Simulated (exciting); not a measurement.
Two BSE runs for the N K edge of Be3N2, space group R3m. Run A: exciting, all-electron LAPW+lo, LDA, exchange and screened direct term (singlet BSE), 4×4×4 shifted k points, 15 conduction bands, |G+q| up to 3 bohr⁻¹, full RPA screening with nempty = 35, Lorentzian half width 0.45 eV. Run B differs in one setting: k mesh, kernel cutoff, basis, band set, screening or width.

Energy from the Kohn–Sham onset, core level to the lowest empty state found on the meshes used; one zero for both, scaled to A's maximum:

```
E (eV)     A     B
  -5.0  0.02  0.00
  -4.5  0.02  0.00
  -4.0  0.02  0.01
  -3.5  0.02  0.01
  -3.0  0.03  0.01
  -2.5  0.04  0.01
  -2.0  0.05  0.01
  -1.5  0.07  0.02
  -1.0  0.10  0.03
  -0.5  0.18  0.13
   0.0  0.32  0.23
   0.5  0.54  0.76
   1.0  0.70  0.99
   1.5  0.76  0.92
   2.0  0.77  0.68
   2.5  0.96  1.23
   3.0  0.93  1.24
   3.5  0.68  0.57
   4.0  0.60  0.48
   4.5  0.67  0.56
   5.0  0.87  1.17
   5.5  0.86  1.02
   6.0  0.80  0.85
   6.5  0.76  0.78
   7.0  0.74  0.78
   7.5  0.73  0.85
   8.0  0.65  0.66
   8.5  0.59  0.59
   9.0  0.50  0.46
   9.5  0.44  0.50
  10.0  0.38  0.36
  10.5  0.32  0.32
  11.0  0.26  0.21
  11.5  0.19  0.15
  12.0  0.15  0.11
  12.5  0.14  0.10
  13.0  0.14  0.14
  13.5  0.14  0.13
  14.0  0.13  0.13
  14.5  0.11  0.10
  15.0  0.09  0.08
  15.5  0.07  0.06
  16.0  0.05  0.03
```

Question: Which is the likeliest?

The half width (eV) from 0.45 to 0.11. Against run A the r.m.s. difference is 21 %. The highest maximum lies at 2.9 eV (1.54), against 2.7 eV (1.00). Only the width of each line changes; the area stays. A table step wider than the lines misses their tops. Other settings could leave a like mark; this is the change that was made.

Measured cost of the runs behind these results (exciting, LDA, LAPW, Be3N2, 5 atoms), on shared hosts:

| run | k-mesh | empty bands | hardware | wall time |
| --- | --- | --- | --- | --- |
| SCF | 5×5×5 | – | 2 MPI ranks of Arm Neoverse V1 | 66 s |
| core-level BSE, from stored matrix elements | 4×4×4 | 15 | 2 MPI ranks of Arm Neoverse V1 | 11 min |
| core-level BSE, from stored matrix elements | 4×4×4 | 15 | 2 threads of Arm Neoverse V1 | 9 s |

Each time is that of one step. Some steps read the files of earlier runs, which need not all be listed here.

[Banner, clock and machine lines of the logs are left out without a mark of their own.]

[Logs are printed without paths, hosts, clocks, repeated set-up lines and the standing remarks that a program may print on its own settings, such as how far it seeks lower states.]

[Hosts, paths, dates, database ids (printed as entryN), source tags and the programs' standing remarks are cut or masked in the printed files.]
